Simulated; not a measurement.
# The self-interstitial O_i (8-fold void) in Al2O3 (R-3c) at charge +1, part 3 of 3

Aim: the structure, spin and electronic states of O_i (8-fold void) in Al2O3 (R-3c) with charge +1. The model is a cell of 80 host atoms with 1 O put in.

Plane-wave PAW DFT, PBEsol and r2SCAN; relaxation and single points of a defect supercell at fixed charge in a uniform background.

So far. Step 3 (Levels and charges at this geometry): Under PBEsol at the first k-point of a 2×2×2 shifted mesh, the highest filled state is spin down, spread over 10 of 81 atoms, and the lowest empty one, 0.73 eV above it, is spin down, spread over 5 of 81 atoms.

## (3) Levels and charges at this geometry (continued)

Level of this step: plane-wave PAW DFT, PBEsol; single point of a charged defect supercell on the structure relaxed with PBEsol.

ELF of down spins in the bc plane at fractional x = 0.495, through the centre, with atoms of O and Al within 0.45 Å of it. It is the smooth field of the valence electrons, not physical close to the nuclei.

Values, 13 rows by 16 columns, each cell a mean:
```
0.07 0.08 0.39 0.51 0.23 0.19 0.21 0.39 0.23 0.06 0.28 0.38 0.17 0.32 0.31 0.09
0.64 0.53 0.21 0.12 0.13 0.12 0.02 0.09 0.32 0.34 0.14 0.07 0.13 0.28 0.14 0.17
0.64 0.71 0.69 0.31 0.29 0.70 0.62 0.23 0.68 0.75 0.68 0.30 0.42 0.77 0.75 0.31
0.29 0.70 0.76 0.62 0.23 0.72 0.73 0.67 0.31 0.70 0.68 0.67 0.25 0.70 0.70 0.70
0.33 0.16 0.39 0.27 0.07 0.24 0.64 0.76 0.38 0.22 0.50 0.40 0.10 0.18 0.54 0.70
0.10 0.28 0.42 0.16 0.20 0.23 0.09 0.18 0.14 0.23 0.35 0.15 0.17 0.21 0.07 0.10
0.03 0.18 0.56 0.43 0.20 0.49 0.34 0.06 0.03 0.20 0.64 0.49 0.22 0.50 0.36 0.06
0.29 0.19 0.11 0.18 0.11 0.14 0.09 0.11 0.33 0.19 0.15 0.27 0.14 0.14 0.14 0.11
0.73 0.77 0.55 0.15 0.34 0.66 0.54 0.21 0.74 0.77 0.54 0.13 0.23 0.55 0.47 0.20
0.39 0.71 0.67 0.56 0.35 0.76 0.73 0.53 0.39 0.71 0.67 0.55 0.33 0.77 0.73 0.53
0.36 0.44 0.73 0.59 0.14 0.38 0.68 0.77 0.32 0.44 0.72 0.53 0.14 0.47 0.74 0.79
0.26 0.10 0.18 0.12 0.06 0.10 0.24 0.25 0.17 0.11 0.18 0.11 0.11 0.09 0.20 0.41
0.05 0.33 0.65 0.33 0.16 0.21 0.48 0.67 0.21 0.26 0.61 0.30 0.26 0.47 0.20 0.04
```
Columns run along b (10.3 Å), rows up along c (10.3 Å). Atoms in or near the plane, at fractional coordinates: O at (0.13, 0.28), Al at (0.42, 0.89), O at (0.12, 0.78), O at (0.63, 0.28), O at (0.63, 0.76), O at (0.37, 0.23), O at (0.38, 0.70), O at (0.88, 0.22), O at (0.87, 0.72).

## (4) Single point, r2SCAN

r2SCAN on the same structure is run to see how far the result rests on the functional, though not on the errors that semilocal functionals share; the sampling changes too, to one point at (¼, ¼, ¼), so differences hold both changes.

The sampling is now one point at (¼, ¼, ¼).

File qp1_M1.r2scan/input.yaml:

```yaml
crystal:
  checkpoint: "../qp1_M1.relax.run"
  host: checkpoint
total_charge: 1
basis:
  ecutwfc: 500
  xc_grid: 2
hamiltonian:
  xc: r2scan
kpoints:
  mp_grid: { grid: [1, 1, 1], shift: [0.25, 0.25, 0.25] }
magnetization:
  spin_polarized: true
  initial_magnetization: 1
  spin_locking: { lock_magnetization: hard }
scf:
  occupations: { method: fermi_dirac, width: 0.01 }
  max_iter: 80
output:
  forces: true
  eigenvalues: true
  charged_corrections:
    epsilon: [3.3, 3.3, 3.26]
    static_epsilon: [9.72, 9.72, 11.81]
    defect_position: [0.494839, 0.495925, 0.009237]
checkpoint:
  write: "../qp1_M1.r2scan.run"
  compress: false
  write_wavefunctions: false
  write_every: 100000
```

Run with:

```
dft run input.yaml --threads 8 --pin off --max-ram 22609MiB --backend cpu --events-out ev --progress --plain --runs-dir out
```

Numbers of over 12 decimals in the logs are rounded to 6 here.

The log of the run:

```text
[...]
Warning: This run holds its total moment fixed (magnetization.spin_locking.lock_magnetization: hard) and mixes its density by anderson or broyden (scf.mixing.algorithm, typed or taken by auto). [...]
[...]
Crystal: 81 atoms, lattice volume = 684.980 Å³
Basis set: ecut = 500 eV, 17407 PW (Γ), exchange–correlation on 150×150×150 points (8 copies of the dense FFT grid, shifted against one another)
Bands: 276, of which v1, the nominal top of the filled ones, is band 195 counted from 1 (194 counted from 0)
Symmetry: 1 space group operations
[...]
k-points: 1
[...]
Starting moments: Σ|m| = 1 μB on 1 of 81 sites
[...]
--- Forces (eV/Å), atoms counted from 1 ---
  atom   1  Al     0.03082488    -0.11393568     0.03874806
  atom   2  Al     0.00073072     0.02546776    -0.01056016
  [... 7 atoms left out ...]
  atom  10  O      0.20609144     0.17740721     0.11702292
  [... 1 atom left out ...]
  atom  12  Al     0.04530341     0.10918204    -0.07994222
  [... 15 atoms left out ...]
  atom  28  O      0.05366055    -0.03839155    -0.01809653
  [... 7 atoms left out ...]
  atom  36  O      0.02875714    -0.07442681    -0.02134459
  [... 7 atoms left out ...]
  atom  44  Al     0.05411341    -0.02883991     0.01524505
  [... 2 atoms left out ...]
  atom  47  O     -0.01483057     0.04532901    -0.03816046
  [... 11 atoms left out ...]
  atom  59  O     -0.10826578     0.01607972    -0.00998595
  [... 3 atoms left out ...]
  atom  63  Al     0.00884914     0.02597467     0.08955683
  [... 11 atoms left out ...]
  atom  75  O     -0.03911564    -0.00272565    -0.00055745
  [... 5 atoms left out ...]
  atom  81  O     -0.09379308    -0.15786278    -0.18640423
  max |Σ_I F_I| component: 9.56e-4 eV/Å
[...]
--- Band table (eV) ---
[...]
[key lines of the parts left out:]
SCF converged after 14 iterations
Magnetization: 1.0000 μB (195.0000 up, 194.0000 down)
Free energy (F): -45295.048153 eV
Fermi energy:    8.043751 (↑ 10.678234, ↓ 8.043751) eV
```

Elapsed: 36 s, on 8 threads of Arm Neoverse V2, shared host; peak memory 3 GiB; 4.6 min of CPU time.

Under r2SCAN at one point at (¼, ¼, ¼) the largest force component on this structure is 0.21 eV/Å, so it isn't at rest in these settings. Filled and empty levels lie 1.11 eV apart, against 0.73 eV under PBEsol at the same k-points.

The largest moments in the atoms' spheres: O81 0.36, O59 0.15, O10 0.09, O36 0.06, O28 0.04, O66 0.02 μB.

From the caveats of place-levels on the PBEsol run of this state at a 2×2×2 shifted mesh, each cut to its opening words:

- charge +1 (1 μB): its displacements don't fall off away from the defect: farther atoms stand 0.024 Å off the host's places

## (5) What came out

```json
{
  "charge": "+1",
  "total moment": "1.00 μB, locked in the input",
  "energy gained in the first finished relaxation of this state as set up": "4.58 eV, from the start as set up",
  "largest displacement from the places given at the start (PBEsol)": "0.91 Å",
  "neighbours of O81 (PBEsol)": "O 1.37, Al 1.75, O 2.21, O 2.28, O 2.35, O 2.36 Å",
  "correction by place-levels, image charge and alignment (PBEsol)": "0.34 eV",
  "highest filled state at the first k-point": "spin down, spread over 10 of 81 atoms",
  "lowest empty state at the first k-point": "0.73 eV above it, spin down, spread over 5 of 81 atoms",
  "largest moment in an atom's sphere": "0.36 μB on O81",
  "largest contact hyperfine coupling": "-19.4 MHz (27Al, Al12)"
}
```

**Reading.** At charge +1 the cell relaxes by 4.58 eV from its start (a figure that depends in part on that start) in its first finished relaxation; after the last one (PBEsol) atoms stand up to 0.91 Å from the places given at the start; at the first k-point the highest filled state is spread over 10 of 81 atoms and the lowest empty one lies 0.73 eV above it. place-levels (PBEsol) holds charge +1 at 1 μB, and puts (+1/0) at 0.37 eV above the valence top, with a gap of 6.03 eV. The energy fell by 4.575 eV from the randomly displaced start; against the sites as typed, O81 ends farthest off, by 0.91 Å, once the mean shift is taken out. O81 ends 0.91 Å from where it was put, so the defect's name tells the start alone. Against a neutral run at the same places, place-levels reads the difference in charge as narrow (1.27 Å where it is widest against the cell, wide from 1.36 Å); the carrier so read can be that of either run. Limits: PBEsol makes the gap too small and tends to spread out bound carriers.

[Logs are printed without paths, hosts, clocks, repeated set-up lines and the standing remarks that a program may print on its own settings, such as how far it seeks lower states.]

[Hosts, paths, dates, database ids (printed as entryN), source tags and the programs' standing remarks are cut or masked in the printed files.]

[A defect's name tells the site on which it was built; relaxed atoms can leave that site.]

[For some hosts the program warned that the k-mesh of the response run may be too coarse for force constants and the static dielectric constant; such warnings are not shown here.]
